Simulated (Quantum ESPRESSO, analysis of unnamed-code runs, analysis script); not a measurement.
Where Al_Ti puts its levels in TiO2 (I4_1/amd) (Quantum ESPRESSO). The cell holds 96 atoms: 31 Ti, 64 O and 1 Al. Its edges and angles: a = 10.671 Å, b = 10.671 Å, c = 9.553 Å, α = 90.0°, β = 90.0°, γ = 90.0°. It derives from TiO2 (space group I4_1/amd). Nearest the centre at fractional (0.500, 0.750, 0.500): Al74 at 0.00 Å, O90 at 1.90 Å, O81 at 1.90 Å, O36 at 1.90 Å, O43 at 1.90 Å, O94 at 1.92 Å, O86 at 1.93 Å, Ti77 at 3.01 Å. The cell carries charge +1. The calculation used Quantum ESPRESSO plane-wave DFT, PBEsol, GBRV 1.5 PBEsol potentials; relaxation of all atoms of a defect supercell at fixed charge in a uniform background (and 1 further level or step) in Quantum ESPRESSO 7.5 and analysis script, with k points zone centre, cutoff 544.228 eV, 384 bands, valence Al: 3.0, O: 6.0, Ti: 12.0 e, potential kinds Al: us, O: us, Ti: us, pp set GBRV 1.5 PBEsol, ecut scale 0.9, cell from relaxed with Quantum ESPRESSO at this level in an earlier run in one of its runs. The gap of the host is 2.11 eV. The formation energy at charge minus 1, Fermi level at the valence top, the exchanged atoms from their elements is 3.00 eV. It took 4 runs, 38 min in all on 8 MPI ranks of Arm Neoverse V2, shared host (the runs of this entry). With Quantum ESPRESSO, Al_Ti has (+1/−1) at 0.01 eV from the valence top, in doubt (see the remarks), in a gap of 2.11 eV (charges −1 to +1 were run). The largest correction, 0.119 eV at charge −1, is 0.040 eV from the point charge and 0.079 eV from the shift. The cell carries charge +1 in a uniform background. The program's warnings: SCF correction compared to forces is large and negative rho. Runs at charge 0 gave no result, so steps to that charge are missing. What this leaves open: sampling at the zone centre alone can move energies of charged and open-shell states by tenths of an eV or more in cells of this size; PBEsol makes the gap too small and tends to spread out bound carriers.

[Hosts, paths, dates, database ids (printed as entryN), source tags and the programs' standing remarks are cut or masked in the printed files.]
